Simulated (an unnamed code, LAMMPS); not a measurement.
**In in place of Ga at several sites of amorphous 59Ga2O3-41P2O5 (mol %) (128 atoms)**

Aim: make In in place of Ga at several sites of amorphous 59Ga2O3-41P2O5 (mol %) (128 atoms), relax each, and compare their energies.

Calculated with the unnamed code; Kohn-Sham DFT, PBE, PAW (set soft_1), plane waves.

### 1. The structure

The cell holds 128 atoms: 26 Ga, 18 P and 84 O. Cell: a = 11.458 Å, b = 11.458 Å, c = 11.458 Å, α = 90.0°, β = 90.0°, γ = 90.0°. 128 atoms (26 Fe, 18 P, 84 O) placed at random at 3.33 g/cm³, melted at 5000 K for 10 ps at fixed volume with the Morse and Coulomb pair potential with partial charges (Pedone, Malavasi, Menziani, Cormack and Segre, J. Phys. Chem. B 110, 11780 (2006)). Quenched from 5000 K to 300 K at 100 K/ps and fixed volume, held 10 ps at zero pressure, then minimised at fixed cell. Then Fe was replaced by Ga and the cell scaled by 1.005 (the potential has no terms for the new elements, so the cell is a start for a DFT relaxation).

What the set-up can't give: The quench rate of 100 K/ps is orders of magnitude faster than experiment, which tends to freeze in extra defects. The network of bonds at the start is that of the classical potential that made the cell, and needn't be the one that DFT or experiment would give. Only the Γ point is sampled, in a cell whose shortest periodic width is 11 Å.

### 2. Single point at the start

The forces at the start show how far the geometry lies from a minimum of this functional.

input.yaml

```yaml
crystal:
  lattice:
    - [11.45846, 0.0, 0.0]
    - [0.0, 11.45846, 0.0]
    - [0.0, 0.0, 11.45846]
  atoms:
    - { symbol: Ga, position: [0.94636, 0.57109, 0.56067] }
    - { symbol: Ga, position: [0.75142, 0.39916, 0.18327] }
    - { symbol: Ga, position: [0.50589, 0.80942, 0.79156] }
    - { symbol: Ga, position: [0.42987, 0.10167, 0.70808] }
    - { symbol: Ga, position: [0.73535, 0.8971, 0.8342] }
    - { symbol: Ga, position: [0.84889, 0.05031, 0.05133] }
    - { symbol: Ga, position: [0.87766, 0.11891, 0.772] }
    - { symbol: Ga, position: [0.64777, 0.60941, 0.42536] }
    - { symbol: Ga, position: [0.22146, 0.70273, 0.86706] }
    - { symbol: Ga, position: [0.56558, 0.89694, 0.56206] }
    - { symbol: Ga, position: [0.2347, 0.98758, 0.45188] }
    - { symbol: Ga, position: [0.49281, 0.47334, 0.87066] }
    - { symbol: Ga, position: [0.49965, 0.74921, 0.03352] }
    - { symbol: Ga, position: [0.45864, 0.39058, 0.60771] }
    - { symbol: Ga, position: [0.19772, 0.4101, 0.78769] }
    - { symbol: Ga, position: [0.49406, 0.10223, 0.41994] }
    - { symbol: Ga, position: [0.07812, 0.53574, 0.02173] }
    - { symbol: Ga, position: [0.73363, 0.64494, 0.97129] }
    - { symbol: Ga, position: [0.78385, 0.4055, 0.91331] }
    - { symbol: Ga, position: [0.63831, 0.1945, 0.87296] }
    - { symbol: Ga, position: [0.27389, 0.25004, 0.46447] }
    - { symbol: Ga, position: [0.13816, 0.39082, 0.25131] }
    - { symbol: Ga, position: [0.34095, 0.17594, 0.22484] }
    - { symbol: Ga, position: [0.25127, 0.78297, 0.16543] }
    - { symbol: Ga, position: [0.05912, 0.85266, 0.98032] }
    - { symbol: Ga, position: [0.83521, 0.04582, 0.33289] }
    - { symbol: P, position: [0.67781, 0.19594, 0.59536] }
    - { symbol: P, position: [0.22217, 0.52163, 0.49624] }
    - { symbol: P, position: [0.09582, 0.0189, 0.21357] }
    - { symbol: P, position: [0.14475, 0.15242, 0.67487] }
    - { symbol: P, position: [0.35969, 0.51128, 0.12172] }
    - { symbol: P, position: [0.60932, 0.1521, 0.14783] }
    [... 90 atom lines left out ...]
    - { symbol: O, position: [0.56264, 0.49444, 0.69984] }
    - { symbol: O, position: [0.75656, 0.73617, 0.1024] }
    - { symbol: O, position: [0.15572, 0.70876, 0.0337] }
    - { symbol: O, position: [0.58842, 0.12809, 0.01979] }
    - { symbol: O, position: [0.71963, 0.58386, 0.57848] }
    - { symbol: O, position: [0.80189, 0.17189, 0.62964] }
kpoints:
  mp_grid: { grid: [1, 1, 1] }
hamiltonian:
  xc: pbe
  pseudopotentials: { kind: paw, paw: { folder: soft_1 } }
scf:
  occupations: { method: fixed }
output:
  forces: true
```

Started as:

```bash
> dft run input.yaml --threads 8 --pin off --max-ram 15872MiB --backend cpu --events-out ev --progress --plain --runs-dir out
```

Numbers of over 12 decimals in the logs are rounded to 6 here.

Log:

```text
[...]
Pseudopotentials: kind: paw
Pseudopotential: Ga, paw, valence charge 13, recommended cutoff 420 eV (normal), soft_1/Ga.paw
Pseudopotential: P, paw, valence charge 5, recommended cutoff 420 eV (normal), soft_1/P.paw
Pseudopotential: O, paw, valence charge 6, recommended cutoff 420 eV (normal), soft_1/O.paw
[... 5 lines on functional and potentials left out ...]
Crystal: 128 atoms, lattice volume = 1504.453 Å³
Basis set: ecut = 420 eV, 29423 PW (Γ), exchange–correlation on 160×160×160 points (8 copies of the dense FFT grid, shifted against one another)
Bands: 594, of which v1, the nominal top of the filled ones, is band 466 counted from 1 (465 counted from 0)
Symmetry: 1 space group operations
Space group: P1 (ITA 1), of the structure as read, at distance tolerance 1.1e-4 Å
k-points: 1
[... 7 lines on functional and potentials left out ...]
Initial density: superposition of atomic densities (chi_scale 0.1, normalization cell, long waves 12 % of neutral atoms (reshape's long-wave potential 1.12 eV rms, cloud 1.88 Å wide))
Initial wavefunctions: pseudopotential atomic-orbital guess
[...]
SCF iter   1: F=—  HF=-159713.072507 eV  |F-HF|=—  |Δ(HF+E_count)|=         —  Δρ=1.27e-1  dr2=1.91e2  ethr=3.10e-3  ⟨swp⟩=5.0  Hψ=2077  notcnv=0  defer=124
preconditioner: auto → Resta (q_TF=auto, 2.519 Å⁻¹)  ε∞=3.5  [insulator: Δε(μ)=0.964 eV  Ē_g=18.503 eV  n_scr=436 (ndim 8)  ℏωp=29.2 eV  f_vac=0.061  ε∞_Penn≈3.5]
[...]
SCF iter  13: F=—  HF=-159650.718418 eV  |F-HF|=—  |Δ(HF+E_count)|=   5.79e-7  Δρ=4.40e-6  dr2=2.69e-7  ethr=7.55e-11  ⟨swp⟩=3.0  Hψ=989  notcnv=0  defer=125
SCF iter  14: F=-159650.718418 eV  HF=-159650.718418 eV  |F-HF|=9.66e-9  |Δ(HF+E_count)|=   2.28e-8  Δρ=1.72e-6  dr2=4.50e-8  ethr=1.07e-11  ⟨swp⟩=3.0  Hψ=1873  notcnv=0
SCF 1 converged in 14 iterations: F = -159650.718418 eV  dr2 = 4.50e-8
[...]
SCF converged after 14 iterations
Free energy (F): -159650.718418 eV
Harris-Foulkes:  -159650.718418 eV  (|F-HF|=9.66e-9)
Internal energy: -159650.718418 eV  (E = F + TS)
E sigma→0 (E₀):  -159650.718418 eV
Fermi energy:    5.789403 eV
--- Per-component energies (eV) ---
[...]
Σ components = -159650.718418   (vs F -159650.718418, Δ=0.00e0)
--- Forces (eV/Å), atoms counted from 1 ---
  atom   1  Ga     1.11354406     0.12651566    -0.94490166
  atom   2  Ga     0.69249463    -1.44402031     0.05147766
  atom   3  Ga    -0.05124258    -0.24296193     0.89520768
  atom   4  Ga    -1.08097157     0.63554041    -0.68215367
[...]
atom 128  O      1.44692944    -0.43193327     0.01422514
  max |Σ_I F_I| component: 1.65e-5 eV/Å
```

Elapsed: 20 s, on 8 threads of Arm Neoverse V1, shared host; peak memory 2.3 GiB; 2.5 min of CPU time.

In the SCF lines HF is the Harris–Foulkes energy and dr2 the Hartree energy of the density residual, in eV; the loop may stop once dr2 is under the threshold and the program's other checks hold. Hψ counts applications of the Hamiltonian.

The r.m.s. force at the start is 1.0 eV/Å.

### 3. Relaxation

With the cell held, the atoms are moved downhill towards a nearby minimum.

input.yaml

```yaml
crystal:
  lattice:
    - [11.45846, 0.0, 0.0]
    - [0.0, 11.45846, 0.0]
    - [0.0, 0.0, 11.45846]
  atoms:
    [... the 128 atom lines of step 2 ...]
kpoints:
  mp_grid: { grid: [1, 1, 1] }
hamiltonian:
  xc: pbe
  pseudopotentials: { kind: paw, paw: { folder: soft_1 } }
scf:
  occupations: { method: fixed }
output:
  forces: true
relax:
  f_tol: 0.05
  max_steps: 120
```

Log:

```text
[...]
Crystal: 128 atoms, lattice volume = 1504.453 Å³
Basis set: ecut = 420 eV, 29423 PW (Γ), exchange–correlation on 160×160×160 points (8 copies of the dense FFT grid, shifted against one another)
Bands: 594, of which v1, the nominal top of the filled ones, is band 466 counted from 1 (465 counted from 0)
Symmetry: 1 space group operations
[...]
k-points: 1
[...]
SCF iter   1: F=—  HF=-159713.072506 eV  |F-HF|=—  |Δ(HF+E_count)|=         —  Δρ=1.27e-1  dr2=1.91e2  ethr=3.10e-3  ⟨swp⟩=5.0  Hψ=2077  notcnv=0  defer=124
[...]
SCF iter  10: F=-159650.718411 eV  HF=-159650.718405 eV  |F-HF|=5.43e-6  |Δ(HF+E_count)|=   1.02e-5  Δρ=3.16e-5  dr2=1.56e-5  ethr=6.71e-9  ⟨swp⟩=3.0  Hψ=2123  notcnv=0
SCF 1 converged in 10 iterations: F = -159650.718411 eV  dr2 = 1.56e-5
[...]
relax step   1: F+E_penalty+E_count = -159650.71841052 eV  Δ(F+E_penalty+E_count) = +0.000e0 eV  max|allowed force component| = 3.328e0 eV/Å  Δτ_max = 0.0000 Å  (10 SCF iters, dr2 threshold 6.25e-5 eV, accepted)
[...]
relax step   2: F+E_penalty+E_count = -159655.55965903 eV  Δ(F+E_penalty+E_count) = -4.841e0 eV  max|allowed force component| = 2.381e0 eV/Å  Δτ_max = 0.1948 Å  (8 SCF iters, dr2 threshold 1.00e-4 eV, accepted)
[...]
relax step   3: F+E_penalty+E_count = -159658.16043959 eV  Δ(F+E_penalty+E_count) = -2.601e0 eV  max|allowed force component| = 1.047e0 eV/Å  Δτ_max = 0.1970 Å  (8 SCF iters, dr2 threshold 1.00e-4 eV, accepted)
relax step   4: F+E_penalty+E_count = -159659.39458652 eV  Δ(F+E_penalty+E_count) = -1.234e0 eV  max|allowed force component| = 1.307e0 eV/Å  Δτ_max = 0.2000 Å  (8 SCF iters, dr2 threshold 1.00e-4 eV, accepted)
relax step   5: F+E_penalty+E_count = -159659.91987421 eV  Δ(F+E_penalty+E_count) = -5.253e-1 eV  max|allowed force component| = 6.563e-1 eV/Å  Δτ_max = 0.1633 Å  (7 SCF iters, dr2 threshold 1.00e-4 eV, accepted)
relax step   6: F+E_penalty+E_count = -159660.51454641 eV  Δ(F+E_penalty+E_count) = -5.947e-1 eV  max|allowed force component| = 4.479e-1 eV/Å  Δτ_max = 0.2000 Å  (7 SCF iters, dr2 threshold 1.00e-4 eV, accepted)
relax step   7: F+E_penalty+E_count = -159661.02679607 eV  Δ(F+E_penalty+E_count) = -5.122e-1 eV  max|allowed force component| = 4.827e-1 eV/Å  Δτ_max = 0.1907 Å  (7 SCF iters, dr2 threshold 5.06e-5 eV, accepted)
relax step   8: F+E_penalty+E_count = -159661.50058171 eV  Δ(F+E_penalty+E_count) = -4.738e-1 eV  max|allowed force component| = 2.825e-1 eV/Å  Δτ_max = 0.2000 Å  (8 SCF iters, dr2 threshold 1.00e-4 eV, accepted)
relax step   9: F+E_penalty+E_count = -159661.68747517 eV  Δ(F+E_penalty+E_count) = -1.869e-1 eV  max|allowed force component| = 6.985e-1 eV/Å  Δτ_max = 0.1945 Å  (8 SCF iters, dr2 threshold 2.73e-5 eV, accepted)
relax step  10: F+E_penalty+E_count = -159661.97479588 eV  Δ(F+E_penalty+E_count) = -2.873e-1 eV  max|allowed force component| = 2.915e-1 eV/Å  Δτ_max = 0.2000 Å  (7 SCF iters, dr2 threshold 1.00e-4 eV, accepted)
relax step  11: F+E_penalty+E_count = -159662.16259792 eV  Δ(F+E_penalty+E_count) = -1.878e-1 eV  max|allowed force component| = 2.067e-1 eV/Å  Δτ_max = 0.2000 Å  (8 SCF iters, dr2 threshold 1.48e-5 eV, accepted)
relax step  12: F+E_penalty+E_count = -159662.26786419 eV  Δ(F+E_penalty+E_count) = -1.053e-1 eV  max|allowed force component| = 4.106e-1 eV/Å  Δτ_max = 0.1972 Å  (8 SCF iters, dr2 threshold 7.44e-6 eV, accepted)
relax step  13: F+E_penalty+E_count = -159662.30255632 eV  Δ(F+E_penalty+E_count) = -3.469e-2 eV  max|allowed force component| = 2.913e-1 eV/Å  Δτ_max = 0.2000 Å  (7 SCF iters, dr2 threshold 8.48e-5 eV, accepted)
relax step  14: F+E_penalty+E_count = -159662.32025591 eV  Δ(F+E_penalty+E_count) = -1.770e-2 eV  max|allowed force component| = 3.068e-1 eV/Å  Δτ_max = 0.2000 Å  (7 SCF iters, dr2 threshold 4.27e-5 eV, accepted)
relax step  15: F+E_penalty+E_count = -159662.40971037 eV  Δ(F+E_penalty+E_count) = -8.945e-2 eV  max|allowed force component| = 2.256e-1 eV/Å  Δτ_max = 0.2000 Å  (7 SCF iters, dr2 threshold 4.74e-5 eV, accepted)
relax step  16: F+E_penalty+E_count = -159662.44089461 eV  Δ(F+E_penalty+E_count) = -3.118e-2 eV  max|allowed force component| = 2.588e-1 eV/Å  Δτ_max = 0.1184 Å  (7 SCF iters, dr2 threshold 2.75e-5 eV, accepted)
relax step  17: F+E_penalty+E_count = -159662.48744511 eV  Δ(F+E_penalty+E_count) = -4.655e-2 eV  max|allowed force component| = 3.310e-1 eV/Å  Δτ_max = 0.0876 Å  (6 SCF iters, dr2 threshold 3.62e-5 eV, accepted)
relax step  18: F+E_penalty+E_count = -159662.57299941 eV  Δ(F+E_penalty+E_count) = -8.555e-2 eV  max|allowed force component| = 1.871e-1 eV/Å  Δτ_max = 0.2000 Å  (7 SCF iters, dr2 threshold 1.00e-4 eV, accepted)
relax step  19: F+E_penalty+E_count = -159662.59605392 eV  Δ(F+E_penalty+E_count) = -2.305e-2 eV  max|allowed force component| = 4.626e-1 eV/Å  Δτ_max = 0.2000 Å  (8 SCF iters, dr2 threshold 1.12e-5 eV, accepted)
relax step  20: F+E_penalty+E_count = -159661.99067614 eV  Δ(F+E_penalty+E_count) = +6.054e-1 eV  max|allowed force component| = 3.344e0 eV/Å  Δτ_max = 0.2000 Å  (8 SCF iters, dr2 threshold 6.84e-5 eV, rejected (line search))
relax step  21: F+E_penalty+E_count = -159662.66808897 eV  Δ(F+E_penalty+E_count) = -7.204e-2 eV  max|allowed force component| = 1.216e-1 eV/Å  Δτ_max = 0.0986 Å  (11 SCF iters, accepted)
relax step  22: F+E_penalty+E_count = -159662.70357438 eV  Δ(F+E_penalty+E_count) = -3.549e-2 eV  max|allowed force component| = 1.503e-1 eV/Å  Δτ_max = 0.0975 Å  (9 SCF iters, accepted)
relax step  23: F+E_penalty+E_count = -159662.73336281 eV  Δ(F+E_penalty+E_count) = -2.979e-2 eV  max|allowed force component| = 2.136e-1 eV/Å  Δτ_max = 0.1455 Å  (10 SCF iters, accepted)
relax step  24: F+E_penalty+E_count = -159662.58384700 eV  Δ(F+E_penalty+E_count) = +1.495e-1 eV  max|allowed force component| = 1.141e0 eV/Å  Δτ_max = 0.2000 Å  (7 SCF iters, dr2 threshold 4.56e-5 eV, rejected (line search))
relax step  25: F+E_penalty+E_count = -159662.75439156 eV  Δ(F+E_penalty+E_count) = -2.103e-2 eV  max|allowed force component| = 1.433e-1 eV/Å  Δτ_max = 0.1000 Å  (11 SCF iters, accepted)
relax step  26: F+E_penalty+E_count = -159662.75508710 eV  Δ(F+E_penalty+E_count) = -6.955e-4 eV  max|allowed force component| = 1.791e-1 eV/Å  Δτ_max = 0.1000 Å  (7 SCF iters, dr2 threshold 9.24e-6 eV, accepted)
relax step  27: F+E_penalty+E_count = -159662.77082810 eV  Δ(F+E_penalty+E_count) = -1.574e-2 eV  max|allowed force component| = 6.916e-2 eV/Å  Δτ_max = 0.0525 Å  (6 SCF iters, dr2 threshold 1.44e-5 eV, accepted)
[...]
relax step  28: F+E_penalty+E_count = -159662.77479866 eV  Δ(F+E_penalty+E_count) = -3.971e-3 eV  max|allowed force component| = 3.688e-2 eV/Å  Δτ_max = 0.0368 Å  (9 SCF iters, accepted)
SCF converged after 9 iterations
Free energy (F): -159662.774799 eV
[...]
Internal energy: -159662.774799 eV  (E = F + TS)
E sigma→0 (E₀):  -159662.774799 eV
Fermi energy:    6.179115 eV
[...]
--- Forces (eV/Å), atoms counted from 1 ---
  atom   1  Ga     0.01683517     0.01583788     0.01871130
  atom   2  Ga    -0.01669877     0.01190930     0.00618925
  atom   3  Ga    -0.00395426    -0.02174139    -0.01087755
  atom   4  Ga     0.00629419    -0.01332406    -0.00000466
  atom   5  Ga     0.02854508     0.01356175    -0.00083781
  atom   6  Ga    -0.00753072     0.00565115     0.01744861
  atom   7  Ga     0.00110545     0.00199023    -0.00466292
  atom   8  Ga     0.00316588    -0.01698838    -0.00350144
  atom   9  Ga     0.00409575     0.01843492     0.00244228
  atom  10  Ga     0.01010242    -0.00404671     0.02624538
  atom  11  Ga    -0.02122186     0.01267302     0.02293560
  atom  12  Ga     0.01372477     0.00208928    -0.00244950
  atom  13  Ga    -0.00942897    -0.00011431    -0.01141057
  atom  14  Ga     0.00104393     0.00303989    -0.00906350
[...]
atom 127  O     -0.00483800     0.00292612    -0.00025413
  atom 128  O     -0.01057982    -0.00465628    -0.00442773
  max |Σ_I F_I| component: 2.79e-5 eV/Å
--- Relaxed structure (28 steps of the walk, 26 accepted, 0 SCFs on fresh bases) ---
  F+E_penalty+E_count = -159662.77479866 eV   max|allowed force component| = 3.688e-2 eV/Å
  atoms:
    - { symbol: Ga, position: [0.931882, 0.639780, 0.544980] }
    - { symbol: Ga, position: [0.780275, 0.385763, 0.142059] }
    - { symbol: Ga, position: [0.517297, 0.780219, 0.774449] }
    - { symbol: Ga, position: [0.384521, 0.094396, 0.695347] }
[...]
- { symbol: O, position: [0.773003, 0.162764, 0.629479] }
```

Elapsed: 5.9 min, on 8 threads; peak memory 2.3 GiB.

The relaxation converged after 28 steps, 12.1 eV below its start, with a largest force component of 0.037 eV/Å.

(Part 1 of 3 ends here.)

[Logs are printed without paths, hosts, clocks, repeated set-up lines and the standing remarks that a program may print on its own settings, such as how far it seeks lower states.]

[Hosts, paths, dates, database ids (printed as entryN), source tags and the programs' standing remarks are cut or masked in the printed files.]
